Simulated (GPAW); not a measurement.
# Energy-loss spectra of PbF2 (Fluorocronite) at finite momentum

Wanted: the plasmon energy of PbF2 (Fluorocronite) and how it moves with q. The cell comes from an older database entry, whose edges can differ from later determinations, mostly by under a per cent.

Calculated with GPAW 26.7.0; DFT, LDA, plane-wave PAW (GPAW data sets), scalar-relativistic, RPA, finite momentum transfer.

The database entry behind the starting cell differs from later determinations by our own check (0.1 to 0.3 % short, probably kX units), so it need not match the best structure at ambient conditions.

### 1. Set-up

Symmetry: Fm-3m, No. 225, cubic system. The conventional cell has a = 5.927 Å, b = 5.927 Å, c = 5.927 Å, α = 90.00°, β = 90.00°, γ = 90.00°. Nearest to Pb lie 8 F at 2.57 Å. Nearest to F lie 4 Pb at 2.57 Å. Farther neighbours and most contacts between anions are not listed.

### 2. Ground state

The self-consistent density comes first; it also tells whether there is a gap, which decides the occupations and the need for a Drude term.

This step: DFT, LDA, plane-wave PAW (GPAW data sets), scalar-relativistic, ground state (GPAW 26.7.0).

Input file gs.py:

```python
from ase import Atoms
from ase.dft.bandgap import bandgap
from gpaw import GPAW, PW, FermiDirac

atoms = Atoms(['Pb', 'F', 'F'],
              cell=[[0.000000000000, 2.963660000000, 2.963660000000],
                    [2.963660000000, 0.000000000000, 2.963660000000],
                    [2.963660000000, 2.963660000000, 0.000000000000]],
              scaled_positions=[[0.000000000000, 0.000000000000, 0.000000000000],
                                [0.750000000000, 0.750000000000, 0.750000000000],
                                [0.250000000000, 0.250000000000, 0.250000000000]],
              pbc=[True, True, True])
atoms.calc = GPAW(mode=PW(450), xc='LDA', kpts={'size': (7, 7, 7), 'gamma': True},
                  occupations=FermiDirac(0.05), maxiter=150, txt='gs.txt')
print('energy (eV)', atoms.get_potential_energy())
print('Fermi level (eV)', atoms.calc.get_fermi_level())
print('valence electrons', atoms.calc.get_number_of_electrons())
print('gap (eV)', bandgap(atoms.calc, output=None)[0])
print('direct gap (eV)', bandgap(atoms.calc, direct=True, output=None)[0])
atoms.calc.write('gs.gpw')
```

The run is started by

```bash
OMP_NUM_THREADS=1 python gs.py
```

Numbers of over 12 decimals in the logs are rounded to 6 here.

Log:

```text
__  _  _
 | _ |_)|_||  |
 |__||  | ||/\| - 26.7.0

Versions:
  Python: 3.12.14
  ASE:    3.29.0
  Numpy:  2.5.5
  Scipy:  1.18.1
  Libxc:  7.0.0

Input parameters:
  mode=PW(ecut=450.000000),
  kpts=MonkhorstPack(size=(7, 7, 7), gamma=True),
  maxiter=150,
  occupations=Occupations(name='fermi-dirac', width=0.05, fixmagmom=False),
  xc=XC(name='LDA')

Diagonalizing LCAO Hamiltonian
Converting LCAO to pw mode

[...]
|         15 |         8.621 |     0.000 |
|         16 |         8.621 |     0.000 |

Gap: 4.229 eV
Transition (v -> c):
  (s=0, k=9, n=13, [0.43, 0.29, -0.29]) -> (s=0, k=16, n=14, [0.43, 0.43, 0.00])
Direct/indirect transitions are different
Direct gap: 4.461 eV
Transition at: (s=0, k=16, n=13, [0.43, 0.43, 0.00])

--- standard output ---
energy (eV) -15.313333
Fermi level (eV) 3.805391
valence electrons 28.0
gap (eV) 4.229299
direct gap (eV) 4.460899
[key lines of the parts left out:]
Converged in 8 steps
Free energy:     -15.313333
dipole moment: (-25.136186, -25.136186, -25.136186)  # |e|*Ang
```

Elapsed: 9.9 s, on 1 thread of Arm Neoverse V1, shared host; peak memory 0.14 GiB.

This step gave:

```
energy                 : -15.31 eV
Fermi energy           : 3.805 eV
gap on the k-mesh      : 4.229 eV
direct gap on the mesh : 4.461 eV
electrons              : 28
```

There is a gap, 4.23 eV on this mesh (points off the mesh can give less).

### 3. Bands for the response

The response needs many more empty bands than the density does.

This step: DFT, LDA, plane-wave PAW (GPAW data sets), scalar-relativistic, bands at fixed density (GPAW 26.7.0).

Input file nscf.py:

```python
from ase.dft.bandgap import bandgap
from gpaw import GPAW, FermiDirac

calc = GPAW('gs.gpw').fixed_density(kpts={'size': (16, 16, 16), 'gamma': True}, nbands=47, convergence={'bands': 41},
                                    occupations=FermiDirac(0.001), txt='nscf.txt')
print('gap (eV)', bandgap(calc, output=None)[0])
print('direct gap (eV)', bandgap(calc, direct=True, output=None)[0])
print('top band over the Fermi level (eV)', min(calc.get_eigenvalues(kpt=k)[40] for k in range(len(calc.get_ibz_k_points()))) - calc.get_fermi_level())
calc.write('full.gpw', mode='all')
```

The run is started by

```bash
OMP_NUM_THREADS=1 python nscf.py
```

Log:

```text
Diagonalizing LCAO Hamiltonian
Converting LCAO to pw mode
convergence criteria:
- Maximum integral of absolute [eigenst]ate change: 4e-08 eV^2 / valence electron
maximum number of iterations: 150

SCF iterations
|iter     |      energy | eigst |  dens |
|iter:   1||             | +3.44 |       |
|iter:   2||             | +2.13 |       |
|iter:   3||             | +1.24 |       |
[...]
|iter:  16||             | -6.88 |       |
|iter:  17||             | -7.34 |       |
|iter:  18||             | -7.75c|       |
SCF steps: 18
  __  _  _
 | _ |_)|_||  |
 |__||  | ||/\| - 26.7.0

Versions:
  Python: 3.12.14
  ASE:    3.29.0
  Numpy:  2.5.5
  Scipy:  1.18.1
  Libxc:  7.0.0

Input parameters:
  mode=PW(ecut=450.000000),
  convergence={'bands': 41},
  gpts=array([21, 21, 21]),
  kpts=MonkhorstPack(size=(16, 16, 16), gamma=True),
  maxiter=150,
  nbands=47,
  occupations=Occupations(name='fermi-dirac', width=0.001, fixmagmom=False),
  parallel={},
  xc=XC(name='LDA')

--- standard output ---
gap (eV) 4.186977
direct gap (eV) 4.357186
top band over the Fermi level (eV) 32.163537
```

Wall time 4.6 min (1 thread); peak memory 0.3 GiB.

Read-outs, printed or worked out from the files:

```
gap on the k-mesh      : 4.187 eV
direct gap on the mesh : 4.357 eV
```

### 4. Loss at finite momentum

The inverse dielectric function at finite momentum is what electrons and inelastic X-rays measure.

This step: DFT, LDA, plane-wave PAW (GPAW data sets), scalar-relativistic, RPA, finite momentum transfer (GPAW 26.7.0).

Input file eels.py:

```python
import numpy as np
from gpaw.response.df import DielectricFunction

df = DielectricFunction('full.gpw', frequencies={'type': 'nonlinear', 'domega0': 0.03, 'omega2': 8},
                        ecut=30,
                        eta=0.15,
                        nbands=41,
                        txt='df.txt')
for i, q_c in enumerate([[0.0000000000, 0.0000000000, 0.0625000000], [0.0000000000, 0.0000000000, 0.1875000000], [0.0000000000, 0.0000000000, 0.3125000000], [0.0000000000, 0.0000000000, 0.5000000000], [0.0000000000, 0.0000000000, 0.7500000000], [0.0000000000, 0.0000000000, 1.0000000000]]):
    df.get_eels_spectrum(xc='RPA', q_c=np.array(q_c), filename=f'eels_{i}.csv')
```

The run is started by

```bash
OMP_NUM_THREADS=1 python eels.py
```

Log:

```text
Using integrator: PointIntegrator
NonLinearFrequencyDescriptor(from 0.000 to 60.499 eV, 489 points)
Nonperiodic BCs:  [False False False]
Using integrator: PointIntegrator
NonLinearFrequencyDescriptor(from 0.000 to 60.499 eV, 489 points)
Nonperiodic BCs:  [False False False]

Calculating chi0 body with:
    Ground state adapter containing:
    Number of spins: 1
    Number of kpoints: 4096
    Number of irreducible kpoints: 145
    Number of completely occupied states: 14
    Number of partially occupied states: 14

    Linear response parametrization:
    q_c: [0.0, 0.0, 0.0625]
    Number of frequency points: 489
    Planewave cutoff: 30.0
    Number of bands: 41
    Number of planewaves: 15
    Broadening (eta): 0.15

Integrating chi0 body.

Symmetries of q_c:
    Direct symmetries (Uq -> q): 6
    Indirect symmetries (TUq -> q): 0
In total 6 allowed symmetries.

816 groups of equivalent kpoints. 80.078125% reduction.

Integral kind: spectral function
```

Wall time 5.6 min (1 thread); peak memory 0.24 GiB.

This step gave:

| Item | Value |
| --- | --- |
| centre of weight of the strongest loss peak in the window | 22.93 eV |

The loss function −Im 1/ε(q,E) has structure finer than the step of the table below, so its rows give means over 2 eV, whole bins alone (the curve runs from 0 to 29.9 eV). Peaks (eV: height): q = 0.11 Å⁻¹ 11.6: 1.07, 14.6: 0.958, 19.9: 1.08, 22.9: 2.22; q = 0.34 Å⁻¹ 11.6: 1.04, 14.6: 0.776, 19.9: 0.940, 22.9: 1.85; q = 0.57 Å⁻¹ 11.5: 0.976, 14.6: 0.627, 20.1: 0.832, 22.7: 1.45; q = 0.92 Å⁻¹ 11.3: 0.920, 14.6: 0.564, 20.1: 0.703, 22.7: 1.05; q = 1.38 Å⁻¹ 11.7: 0.445, 14.5: 0.567, 22.7: 0.696, 27.8: 0.708.

The momentum lies along (0.58, 0.58, -0.58). Loss function −Im 1/ε(q,E) against energy loss; means over each step:

```
energy loss (eV)  q = 0.11 Å⁻¹  q = 0.34 Å⁻¹  q = 0.57 Å⁻¹  q = 0.92 Å⁻¹  q = 1.38 Å⁻¹
               2       0.00251       0.00241       0.00212       0.00151       0.00105
               4        0.0156        0.0160        0.0133       0.00598       0.00432
               6         0.119         0.102        0.0726        0.0398        0.0318
               8         0.258         0.265         0.265         0.205         0.115
              10         0.507         0.505         0.446         0.286         0.210
              12         0.769         0.762         0.696         0.570         0.330
              14         0.543         0.479         0.415         0.342         0.281
              16         0.318         0.316         0.298         0.254         0.185
              18         0.506         0.469         0.422         0.334         0.231
              20         0.776         0.707         0.635         0.550         0.441
              22         0.912         0.852         0.811         0.698         0.518
              24          1.05          1.03         0.955         0.749         0.486
              26         0.440         0.486         0.563         0.603         0.480
              28         0.398         0.386         0.401         0.484         0.590
```

### 5. Loss with ALDA

The adiabatic LDA kernel adds short-range exchange and correlation to the response; in crystals it binds no excitons.

This step: DFT, LDA, plane-wave PAW (GPAW data sets), scalar-relativistic, linear-response TDDFT with the ALDA kernel, finite momentum transfer (GPAW 26.7.0).

Input file eels.py:

```python
import numpy as np
from gpaw.response.df import DielectricFunction

df = DielectricFunction('full.gpw', frequencies={'type': 'nonlinear', 'domega0': 0.03, 'omega2': 8},
                        ecut=30,
                        eta=0.15,
                        nbands=41,
                        txt='df.txt')
for i, q_c in enumerate([[0.0000000000, 0.0000000000, 0.2500000000], [0.0000000000, 0.0000000000, 0.5000000000]]):
    df.get_eels_spectrum(xc='ALDA', q_c=np.array(q_c), filename=f'eels_{i}.csv')
```

The run is started by

```bash
OMP_NUM_THREADS=1 python eels.py
```

Log:

```text
Using integrator: PointIntegrator
NonLinearFrequencyDescriptor(from 0.000 to 60.499 eV, 489 points)
Nonperiodic BCs:  [False False False]
Using integrator: PointIntegrator
NonLinearFrequencyDescriptor(from 0.000 to 60.499 eV, 489 points)
Nonperiodic BCs:  [False False False]

Calculating chi0 body with:
    Ground state adapter containing:
    Number of spins: 1
    Number of kpoints: 4096
    Number of irreducible kpoints: 145
    Number of completely occupied states: 14
    Number of partially occupied states: 14

    Linear response parametrization:
    q_c: [0.0, 0.0, 0.25]
    Number of frequency points: 489
    Planewave cutoff: 30.0
    Number of bands: 41
    Number of planewaves: 18
    Broadening (eta): 0.15

Integrating chi0 body.

Symmetries of q_c:
    Direct symmetries (Uq -> q): 6
    Indirect symmetries (TUq -> q): 0
In total 6 allowed symmetries.

816 groups of equivalent kpoints. 80.078125% reduction.

Integral kind: spectral function
```

Run time: 1.8 min. Hardware: 1 thread; peak memory 0.43 GiB.

Numbers from this step:

```
centre of weight of the strongest loss peak in the window : 22.85 eV
```

The loss function −Im 1/ε(q,E) has structure finer than the step of the table below, so its rows give means over 1 eV, whole bins alone (the curve runs from 0 to 29.9 eV). Peaks (eV: height): q = 0.46 Å⁻¹ 11.6: 1.05, 14.5: 0.839, 19.9: 0.955, 22.7: 1.87; q = 0.92 Å⁻¹ 11.3: 0.975, 14.5: 0.716, 19.9: 0.835, 22.6: 1.23.

The momentum lies along (0.58, 0.58, -0.58). Loss function −Im 1/ε(q,E) against energy loss; means over each step:

```
energy loss (eV)  q = 0.46 Å⁻¹  q = 0.92 Å⁻¹
               1       0.00104        7.7e-4
               2       0.00228       0.00165
               3       0.00411       0.00282
               4        0.0107       0.00555
               5        0.0555        0.0174
               6        0.0811        0.0370
               7         0.137         0.117
               8         0.276         0.250
               9         0.342         0.260
              10         0.444         0.303
              11         0.837         0.718
              12         0.772         0.540
              13         0.458         0.363
              14         0.496         0.372
              15         0.428         0.373
              16         0.314         0.274
              17         0.421         0.327
              18         0.478         0.388
              19         0.548         0.500
              20         0.844         0.734
              21         0.602         0.574
              22         0.801         0.762
              23          1.56          1.02
              24         0.957         0.785
              25         0.710         0.675
              26         0.556         0.681
              27         0.380         0.596
              28         0.433         0.514
              29         0.434         0.432
```

### 6. Results

```
centre of weight of the strongest loss peak in the window (loss at finite momentum, q = 0.12 per Å) : 22.9 eV
centre of weight of the strongest loss peak in the window (loss with ALDA, q = 0.46 per Å)          : 22.9 eV
```

**Reading.** At q = 0.11 Å⁻¹ the loss function has distinct maxima near 11.6 eV, 14.6 eV, 20.0 eV and 22.9 eV. Loss at finite momentum: the centre of weight of the main loss peak, taken over the points above half height, moves from 22.9 eV at q = 0.11 Å⁻¹ to 23.4 eV at 0.92 Å⁻¹. Heights and fine structure depend on the k-mesh and the broadening typed. Spin-orbit coupling is left out although heavy atoms are present. The window ends at 30 eV, and stronger loss can lie above it. Excitons are missing, and the LDA gap sets the onset of loss too low as a rule.

[Machine, clock and banner lines and Python warnings are left out of the logs.]

[Logs are printed without paths, hosts, clocks, repeated set-up lines and the standing remarks that a program may print on its own settings, such as how far it seeks lower states.]

[Hosts, paths, dates, database ids (printed as entryN), source tags and the programs' standing remarks are cut or masked in the printed files.]
